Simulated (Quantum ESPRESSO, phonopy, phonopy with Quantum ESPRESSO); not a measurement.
# NaF (Fm-3m): phonons against volume, part 8 of 8

Wanted: mode Grüneisen parameters of NaF and a free-energy fit over volumes.

Experimental results on record:
- volume expansion coefficient 95.1 1e-6/K and heat capacity C_P per formula unit 46.9 J/mol/K near room temperature (given in “High-Throughput Prediction of Finite-Temperature Properties using the Quasi-Harmonic Approximation”, 2016, arXiv:1603.06924)
- volume expansion coefficient 102.6 1e-6/K near room temperature (given in “Descriptors for thermal expansion in solids”, 2017, arXiv:1701.03966)

Quantum ESPRESSO 7.5; DFT PBEsol, scalar-relativistic, plane waves, PseudoDojo norm-conserving pseudopotentials.

So far. Step 21 (Self-consistent run, V/V0 0.97): The run ends at a pressure of 1.59 GPa. Step 22 (Born charges and dielectric tensor): The Born charges sum to zero within 7.9e-4 e; the rest is removed before use. Acoustic frequencies in this log differ from zero by the error of the sum rule, which ph.x does not impose. This version of ph.x has a suspected fault in its gradient-corrected response, so the tensors carry some doubt.

## (24) Phonons, V/V0 0.97

This step: DFT PBEsol, scalar-relativistic, plane waves, PseudoDojo norm-conserving pseudopotentials (phonopy with Quantum ESPRESSO 4.10.0 / 7.5).

Elapsed: 84 s, on 8 threads of Intel Xeon Platinum 8259CL at 2.50GHz (Skylake/Cascade Lake), shared host.

Phonopy, LO-TO term from ph.x's tensors. The phonon branches at the labelled points (cm⁻¹):

| point | branch 1 | branch 2 | branch 3 | branch 4 | branch 5 | branch 6 |
| --- | --- | --- | --- | --- | --- | --- |
| Γ | 0 | 0 | 0 | 264 | 264 | 418 |
| halfway | 108 | 108 | 212 | 272 | 272 | 352 |
| X | 150 | 150 | 265 | 278 | 278 | 299 |
| halfway | 154 | 172 | 258 | 272 | 279 | 297 |
| U | 165 | 222 | 237 | 257 | 278 | 293 |
| jump to K | 165 | 222 | 237 | 257 | 278 | 293 |
| halfway | 128 | 155 | 204 | 228 | 275 | 368 |
| Γ | 0 | 0 | 0 | 264 | 264 | 418 |
| halfway | 119 | 119 | 177 | 249 | 249 | 392 |
| L | 198 | 198 | 208 | 208 | 313 | 314 |
| halfway | 190 | 194 | 241 | 244 | 291 | 293 |
| W | 213 | 213 | 226 | 235 | 289 | 289 |
| halfway | 170 | 179 | 251 | 266 | 281 | 295 |
| X | 150 | 150 | 265 | 278 | 278 | 299 |

The phonon branches as a text plot (rows in cm⁻¹):

```
    409 |**                        *********
    392 |  **                    **         *
    374 |    *                  *            **
    357 |     **                               *
    339 |                     **                *
    322 |       **                               *
    305 |         *  ****   **                   *****        ***
    287 |          **  *********                *     *********
    270 |*******************    *********                    ****
    252 |       **     ** * **     ***   ****  *      **    ***
    235 |                ***  *****          ***     ** *****
    218 |     **          ******             ** * ***    ***
    200 |                *  **  *                ********* **
    183 |               *  *****            *   *   ***     **
    165 |    *         * **   ** **            *             ***
    148 |         *******       *            **                **
    131 |       **              *          *
    113 |  ** **                 ****       *
     96 |                        **      ***
     78 |    *                     **
     61 | ***                      ***   **
     44 |                            *  *
     26 | *                          *  *
      9 |*                            **
         Γ           X  U|K            Γ         L        W     X
```

No mode is imaginary beyond numerical noise along the path. The highest zone-centre mode (no LO–TO term) moved by +7.1 % for a volume change of -3.0 %.

The time given is that of the 2 pw.x runs on displaced cells behind this step, not all of which are shown.

## (25) Ground state at this cell, V/V0 1.05

A tight ground state at this cell gives the energy and pressure of this member.

This step: DFT PBEsol, scalar-relativistic, plane waves, PseudoDojo norm-conserving pseudopotentials (Quantum ESPRESSO 7.5).

System of this step: NaF. The structure is cubic, space group Fm-3m (No. 225). The conventional cell has a = 4.704 Å, b = 4.704 Å, c = 4.704 Å, α = 90.00°, β = 90.00°, γ = 90.00°. Na has 6 F at 2.35 Å nearest. Nearest to F lie 6 Na at 2.35 Å. Farther neighbours and most contacts between anions are not listed.

The input, scf.in:

```
&CONTROL
  calculation = 'scf'
  prefix      = 'x'
  outdir      = './tmp'
  pseudo_dir  = './pseudo'
  tprnfor     = .true.
  tstress     = .true.
/
&SYSTEM
  ibrav       = 0
  nat         = 2
  ntyp        = 2
  ecutwfc     = 88.0
  occupations = 'fixed'
  nbnd        = 10
/
&ELECTRONS
  conv_thr         = 1.0d-12
  mixing_beta      = 0.7
  electron_maxstep = 100
/
ATOMIC_SPECIES
 Na     22.9898  Na.upf
 F      18.9984  F.upf
CELL_PARAMETERS angstrom
     0.000000000    2.351995268    2.351995268
     2.351995268    0.000000000    2.351995268
     2.351995268    2.351995268    0.000000000
ATOMIC_POSITIONS crystal
 Na     0.000000000   0.000000000   0.000000000
 F      0.500000000   0.500000000   0.500000000
K_POINTS automatic
 8 8 8 0 0 0
```

Command:

```bash
OMP_NUM_THREADS=1 mpirun -n 8 pw.x -nk 8 -in scf.in > scf.out
```

Output:

```text
[banner, memory and clock lines left out]
Program PWSCF v.7.5

     Message from routine setup:
     using ibrav=0 with symmetry is DISCOURAGED, use correct ibrav instead

     G-vector sticks info

     bravais-lattice index     =            0
     lattice parameter (alat)  =       6.2857  a.u.
     unit-cell volume          =     175.6046 (a.u.)^3
     number of atoms/cell      =            2
     number of atomic types    =            2
     number of electrons       =        16.00
[...]
atom    2 type  2   force =    -0.00000000    0.00000000    0.00000000

     Total force =     0.000000     Total SCF correction =     0.000000

     Computing stress (Cartesian axis) and pressure

          total   stress  (Ry/bohr**3)                   (kbar)     P=      -21.15
  -0.00014381   0.00000000   0.00000000          -21.15        0.00        0.00
   0.00000000  -0.00014381   0.00000000            0.00      -21.15        0.00
   0.00000000   0.00000000  -0.00014381            0.00        0.00      -21.15

     XML data file, charge density, pseudopotentials, collected wavefunctions
[key lines of the parts left out:]
!    total energy              =    -140.60840788 Ry
convergence has been achieved in  11 iterations
```

Wall time 3.9 s (8 MPI ranks).

The run ends at a pressure of -2.11 GPa.

## (26) Zone-centre response

In a polar crystal the Born charges and ε∞ give the long-range dipole term that a finite supercell misses.

The input, ph.in:

```
phonons
&INPUTPH
  prefix = 'x'
  outdir = './tmp'
  fildyn = 'x.dyn'
  tr2_ph = 1.0d-18
  epsil  = .true.
/
0.000000000 0.000000000 0.000000000
```

scf.in is that of step 25.

Command:

```bash
OMP_NUM_THREADS=1 mpirun -n 8 ph.x -nk 8 -in ph.in > ph.out
```

Output:

```text
[banner, memory and clock lines left out]
Program PHONON v.7.5

     ./tmp/x.save/

     IMPORTANT: XC functional enforced from input :
     Exchange-correlation= PBESOL
                           (   1   4  10   8   0   0   0)
     Any further DFT definition will be discarded
     Please, verify this is what you really want

     G-vector sticks info

     Reading collected, re-writing distributed wavefunctions in ./tmp/

     Number and degeneracy of irreps per q-point
       N         xq(1)         xq(2)         xq(3)   N irreps
[...]
freq (    1) =       0.996640 [THz] =      33.244345 [cm-1]
     freq (    2) =       0.996640 [THz] =      33.244345 [cm-1]
     freq (    3) =       0.996640 [THz] =      33.244345 [cm-1]
     freq (    4) =       6.433878 [THz] =     214.611079 [cm-1]
     freq (    5) =       6.433878 [THz] =     214.611079 [cm-1]
     freq (    6) =       6.433878 [THz] =     214.611079 [cm-1]
 **************************************************************************

     Mode symmetry, O_h (m-3m)  point group:

     freq (   1-   3) =         33.2  [cm-1]   --> T_1u G_15  G_4- I
     freq (   4-   6) =        214.6  [cm-1]   --> T_1u G_15  G_4- I
```

The job ended after 45 s (8 MPI ranks).

The Born charges sum to zero within 7.8e-4 e; the rest is removed before use. Acoustic frequencies in this log differ from zero by the error of the sum rule, which ph.x does not impose. This version of ph.x has a suspected fault in its gradient-corrected response, so the tensors carry some doubt.

## (27) Forces on a displaced cell

One atom (for the harmonic constants) or a pair of atoms (for the cubic ones) is moved by a few hundredths of an ångström; the forces on all atoms give a column of force constants. The threshold is tight because the forces are small.

System of this step: NaF. It takes space group Imm2 (No. 44, orthorhombic). Conventional cell: a = 6.652 Å, b = 9.408 Å, c = 6.652 Å, α = 90.00°, β = 90.00°, γ = 90.00°. Nearest to Na lie 6 F at 2.34 to 2.37 Å. Nearest to Na lie 6 F at 2.35 Å. Na has 6 F at 2.35 Å nearest. Nearest to F lie 6 Na at 2.35 Å. Farther neighbours and most contacts between anions are not listed.

The input, disp-00001.in:

```
&CONTROL
  calculation = 'scf'
  prefix      = 'x'
  outdir      = './tmp'
  pseudo_dir  = './pseudo'
  tprnfor     = .true.
  disk_io     = 'none'
/
&SYSTEM
  ibrav       = 0
  nat         = 16
  ntyp        = 2
  ecutwfc     = 88.0
  occupations = 'fixed'
  nbnd        = 66
/
&ELECTRONS
  conv_thr         = 1.0d-11
  mixing_beta      = 0.7
  electron_maxstep = 100
/
ATOMIC_SPECIES
 Na     22.9898  Na.upf
 F      18.9984  F.upf
CELL_PARAMETERS angstrom
     0.000000000    4.703990537    4.703990537
     4.703990537    0.000000000    4.703990537
     4.703990537    4.703990537    0.000000000
ATOMIC_POSITIONS crystal
 Na     0.003006412   0.000000000   0.000000000
 Na     0.500000000   0.000000000   0.000000000
 Na     0.000000000   0.500000000   0.000000000
 Na     0.500000000   0.500000000   0.000000000
 Na     0.000000000   0.000000000   0.500000000
 Na     0.500000000   0.000000000   0.500000000
 Na     0.000000000   0.500000000   0.500000000
 Na     0.500000000   0.500000000   0.500000000
 F      0.250000000   0.250000000   0.250000000
 F      0.750000000   0.250000000   0.250000000
 F      0.250000000   0.750000000   0.250000000
 F      0.750000000   0.750000000   0.250000000
 F      0.250000000   0.250000000   0.750000000
 F      0.750000000   0.250000000   0.750000000
 F      0.250000000   0.750000000   0.750000000
 F      0.750000000   0.750000000   0.750000000
K_POINTS automatic
 3 3 3 0 0 0
```

Command:

```bash
OMP_NUM_THREADS=1 mpirun -n 4 pw.x -nk 4 -in disp-00001.in > disp-00001.out
```

Output:

```text
[banner, memory and clock lines left out]
Program PWSCF v.7.5

     Message from routine setup:
     using ibrav=0 with symmetry is DISCOURAGED, use correct ibrav instead

     G-vector sticks info

     bravais-lattice index     =            0
     lattice parameter (alat)  =      12.5713  a.u.
     unit-cell volume          =    1404.8369 (a.u.)^3
     number of atoms/cell      =           16
     number of atomic types    =            2
     number of electrons       =       128.00
[...]
atom    1 type  1   force =     0.00000000   -0.00201902   -0.00201902
     atom    2 type  1   force =     0.00000000    0.00064635    0.00064635
     atom    3 type  1   force =     0.00042608   -0.00006491    0.00022016
[...]
atom   15 type  2   force =     0.00000125    0.00016257    0.00016257
     atom   16 type  2   force =     0.00000217   -0.00004993   -0.00004993

     Total force =     0.003253     Total SCF correction =     0.000000
     Message from routine punch:
     Nothing written, as per user request (disk_io='none')
[key lines of the parts left out:]
!    total energy              =   -1124.86711266 Ry
convergence has been achieved in  14 iterations
```

Wall time 98 s (4 MPI ranks).

## (28) Phonons, V/V0 1.05

This step: DFT PBEsol, scalar-relativistic, plane waves, PseudoDojo norm-conserving pseudopotentials (phonopy with Quantum ESPRESSO 4.10.0 / 7.5).

Run time: 98 s. Hardware: 8 threads; 13 min of CPU time.

Phonopy, LO-TO term from ph.x's tensors. The phonon branches at the labelled points (cm⁻¹):

| point | branch 1 | branch 2 | branch 3 | branch 4 | branch 5 | branch 6 |
| --- | --- | --- | --- | --- | --- | --- |
| Γ | 0 | 0 | 0 | 219 | 219 | 385 |
| halfway | 110 | 110 | 176 | 226 | 226 | 332 |
| X | 152 | 152 | 229 | 229 | 241 | 268 |
| halfway | 153 | 170 | 225 | 232 | 240 | 261 |
| U | 157 | 212 | 213 | 233 | 236 | 245 |
| jump to K | 157 | 212 | 213 | 233 | 236 | 244 |
| halfway | 129 | 129 | 181 | 193 | 229 | 341 |
| Γ | 0 | 0 | 0 | 219 | 219 | 385 |
| halfway | 104 | 104 | 163 | 208 | 208 | 362 |
| L | 171 | 171 | 175 | 175 | 286 | 290 |
| halfway | 172 | 176 | 206 | 210 | 263 | 264 |
| W | 200 | 204 | 212 | 212 | 239 | 239 |
| halfway | 170 | 171 | 223 | 232 | 239 | 254 |
| X | 152 | 152 | 229 | 229 | 241 | 268 |

The phonon branches as a text plot (rows in cm⁻¹):

```
    377 |****                      *********
    361 |    *                   **         *
    345 |                       *            **
    329 |     **                               *
    313 |       **            **                *
    297 |                                        *
    281 |         ***       **                   *****
    265 |            ***                        *    **       ***
    249 |            ** ****                           **   **  *
    233 |     *********************            *         ********
    217 |*****         *****       *********          ********
    201 |       **       * *  *****         ****     **  ***
    185 |               *   *****               * ***  **   *
    169 |     **       *   ***              *    ******      **
    153 |          ********   **                *              **
    136 |    *    *             ***            *
    120 |       **                         * **
    104 |  ** **                 ****       *
     88 |    *                           **
     72 |                          **      *
     56 | ***                        *   **
     40 |                            *  *
     24 | *                             *
      8 |*                            **
         Γ           X  U|K            Γ         L        W     X
```

No mode is imaginary beyond numerical noise along the path. The highest zone-centre mode (no LO–TO term) moved by -11.0 % for a volume change of +5.0 %.

The time given is that of the 2 pw.x runs on displaced cells behind this step, not all of which are shown.

## (29) How the modes move with volume

This step: DFT PBEsol, scalar-relativistic, plane waves, PseudoDojo norm-conserving pseudopotentials (phonopy 4.10.0).

This step gave:

```
share of modes with a negative Grüneisen parameter : 0.029
```

Mean Grüneisen, by row:

| T (K) | heat-capacity-weighted mean | root mean square |
| --- | --- | --- |
| 50 | 1.095 | 1.341 |
| 100 | 1.348 | 1.538 |
| 200 | 1.418 | 1.586 |
| 300 | 1.429 | 1.593 |
| 500 | 1.434 | 1.596 |
| 800 | 1.436 | 1.597 |

Mean mode Grueneisen parameter against wavenumber:

| wavenumber (cm⁻¹) | mean mode Grueneisen parameter |
| --- | --- |
| 7 | - |
| 20 | - |
| 34 | 0.841 |
| 47 | 0.886 |
| 61 | 0.351 |
| 74 | 1.06 |
| 88 | 0.572 |
| 101 | 0.852 |
| 114 | 1.04 |
| 128 | 0.658 |
| 141 | 0.802 |
| 155 | 0.663 |
| 168 | 0.972 |
| 182 | 1.22 |
| 195 | 1.33 |
| 209 | 1.51 |
| 222 | 1.76 |
| 236 | 1.8 |
| 249 | 2 |
| 262 | 2.05 |
| 276 | 1.72 |
| 290 | 1.07 |
| 303 | 0.986 |
| 316 | 0.954 |
| 330 | 0.953 |
| 343 | 0.96 |
| 357 | 0.96 |
| 370 | 0.978 |
| 384 | 0.997 |
| 397 | 1.01 |

Volume series, by row:

| V/V0 | V (Å³/atom) | pressure (GPa) | E - E0 (meV/atom) | gap (eV) | zero-point energy (meV/atom) | lowest on the path (cm⁻¹) | highest at Gamma without the LO-TO term (cm⁻¹) |
| --- | --- | --- | --- | --- | --- | --- | --- |
| 0.97 | 12.02 | 1.589 | 1.804 | 6.384 | 43.54 | 0 | 263.5 |
| 0.985 | 12.21 | 0.762 | 0.442 | 6.301 | 42.57 | 0 | 254.7 |
| 1 | 12.39 | 0.002 | 0 | 6.22 | 41.62 | 0 | 246.1 |
| 1.015 | 12.58 | -0.697 | 0.403 | 6.143 | 40.71 | 0 | 237.8 |
| 1.03 | 12.76 | -1.339 | 1.584 | 6.068 | 39.82 | 0 | 229.6 |
| 1.05 | 13.01 | -2.115 | 4.261 | 5.973 | 38.67 | 0 | 219.1 |

Optical frequency at Gamma without the LO-TO term, mode 4 against V/V0:

| V/V0 | optical frequency at Gamma without the LO-TO term, mode 4 (cm⁻¹) |
| --- | --- |
| 0.9700 | 263 |
| 0.9850 | 255 |
| 1.0000 | 246 |
| 1.0150 | 238 |
| 1.0300 | 230 |
| 1.0500 | 219 |

Grüneisen at points, by row:

| point | branch | frequency (cm⁻¹) | mode Grüneisen parameter |
| --- | --- | --- | --- |
| Γ | 4 | 246.1 | 2.29 |
| Γ | 6 | 404.9 | 1.03 |
| X | 1 | 150.6 | -0.17 |
| X | 3 | 258.6 | 2.39 |
| X | 5 | 261.8 | 0.75 |
| X | 6 | 281 | 1.77 |
| U | 1 | 161.8 | 0.63 |
| U | 2 | 218.4 | 0.53 |
| U | 3 | 236.3 | 0.12 |
| U | 4 | 239.7 | 2.37 |
| U | 5 | 261.7 | 2.07 |
| U | 6 | 273.3 | 2.32 |
| K | 1 | 161.8 | 0.63 |
| K | 2 | 218.4 | 0.53 |
| K | 3 | 236.3 | 0.12 |
| K | 4 | 239.7 | 2.37 |
| K | 5 | 261.7 | 2.07 |
| K | 6 | 273.3 | 2.32 |
| L | 1 | 187.2 | 1.81 |
| L | 3 | 195.3 | 2.18 |
| L | 5 | 301.9 | 1.14 |
| L | 6 | 304.2 | 0.97 |
| W | 1 | 212.7 | 0.03 |
| W | 3 | 215.6 | 1.49 |
| W | 4 | 222.4 | 1.77 |
| W | 5 | 269.1 | 2.36 |

## (30) Quasi-harmonic fit by phonopy

Numbers from this step:

| Item | Value |
| --- | --- |
| volume expansion coefficient at 300 K | 105.7 1e-6/K |
| isothermal bulk modulus at 300 K | 41.49 GPa |
| C_P at 300 K | 23.87 J/mol-atom/K |
| Grüneisen parameter at 300 K | 1.488 |

Energy (each curve on its own zero) against volume; values in meV/atom:

| volume (Å³/atom) | static | F at 0 K | F at 300 K | F at 900 K |
| --- | --- | --- | --- | --- |
| 12.020 | 1.8 | 4.19 | 6.53 | 14.8 |
| 12.206 | 0.44 | 1.86 | 3.3 | 8.33 |
| 12.391 | 0 | 0.47 | 1.01 | 2.82 |
| 12.577 | 0.4 | -0.04 | -0.43 | -1.85 |
| 12.763 | 1.58 | 0.25 | -1.08 | -5.74 |
| 13.011 | 4.26 | 1.77 | -0.84 | -9.83 |

Phonopy-qha, vinet fit of F(V) at each temperature; no electronic free energy. Qha vinet, by row:

| T (K) | fitted volume (Å³/atom) | alpha_V (1e-6/K) | B_T (GPa) | C_P (J/mol-atom/K) | Grueneisen |
| --- | --- | --- | --- | --- | --- |
| 75 | 12.61 | 29.09 | 46.19 | 7.569 | 1.323 |
| 100 | 12.62 | 47.4 | 45.83 | 11.96 | 1.376 |
| 125 | 12.64 | 62.29 | 45.37 | 15.32 | 1.413 |
| 150 | 12.66 | 73.54 | 44.87 | 17.77 | 1.436 |
| 175 | 12.68 | 82.05 | 44.34 | 19.55 | 1.451 |
| 200 | 12.71 | 88.66 | 43.79 | 20.88 | 1.461 |
| 225 | 12.74 | 93.98 | 43.23 | 21.89 | 1.469 |
| 250 | 12.77 | 98.42 | 42.66 | 22.69 | 1.476 |
| 275 | 12.8 | 102.2 | 42.08 | 23.33 | 1.482 |
| 300 | 12.84 | 105.7 | 41.49 | 23.87 | 1.488 |
| 325 | 12.87 | 108.8 | 40.9 | 24.33 | 1.493 |

Table of volume expansion coefficient, phonopy-qha, Vinet by temperature:

| temperature (K) | volume expansion coefficient, phonopy-qha, Vinet (1e-6/K) |
| --- | --- |
| 75 | 29.1 |
| 100 | 47.4 |
| 125 | 62.3 |
| 150 | 73.5 |
| 175 | 82.0 |
| 200 | 88.7 |
| 225 | 94.0 |
| 250 | 98.4 |
| 275 | 102 |
| 300 | 106 |
| 325 | 109 |

The fit gives a volume expansion of 106 × 10⁻⁶/K at 300 K.

## (31) Summary of results

```
volume expansion coefficient at 300 K  : 105.7 1e-6/K
isothermal bulk modulus at 300 K       : 41.49 GPa
C_P at 300 K                           : 23.87 J/mol-atom/K
Grüneisen parameter at 300 K           : 1.488
mean mode Grüneisen parameter at 300 K : 1.43
```

What this shows: Near room temperature NaF expands by 106 × 10⁻⁶/K in volume by PBEsol, with C_P = 23.9 J/(mol K) per mole of atoms and B_T = 41.5 GPa. The q-mesh is coarse, and the expansion can converge slowly with it. The table stops at 325 K because beyond it the fitted volume comes within 1 % of the largest computed cell, where the fit loses its support. C_P at room temperature is 96 % of the classical 3R an atom. A measured volume expansion coefficient near room temperature is 95.1 1e-6/K (arXiv:1603.06924); the calculated 106 1e-6/K differs by +11 %. A measured heat capacity per formula unit near room temperature is 46.9 J/mol/K (arXiv:1603.06924); the calculated 47.7 J/mol/K differs by +2 %. The heat-capacity-weighted Grüneisen parameter goes from 1.09 at 50 K to 1.44 at 800 K; 3 % of the modes stiffen on expansion. Weighting γ by the density of states and each mode's heat capacity at 300 K, modes below 140 cm⁻¹ give about 5 % of the sum of γC that drives the expansion, those up to 270 cm⁻¹ 82 % and the rest 13 %. Among the labelled points γ is largest for branch 3 at X (259 cm⁻¹, 2.4) and most negative for branch 1 at X (151 cm⁻¹, -0.17). The supercell is small: only its own wavevectors are exact, and branches between them are interpolated and can be misplaced.

[Logs are printed without paths, hosts, clocks, repeated set-up lines and the standing remarks that a program may print on its own settings, such as how far it seeks lower states.]

[Hosts, paths, dates, database ids (printed as entryN), source tags and the programs' standing remarks are cut or masked in the printed files.]

[A step with changed settings may run another functional than the one named; its input shows which.]

[Pressures of single members of a volume series are the stress at the run's cutoff; with an incomplete basis they can lie off −dE/dV of the same runs, and they are not shown converged.]
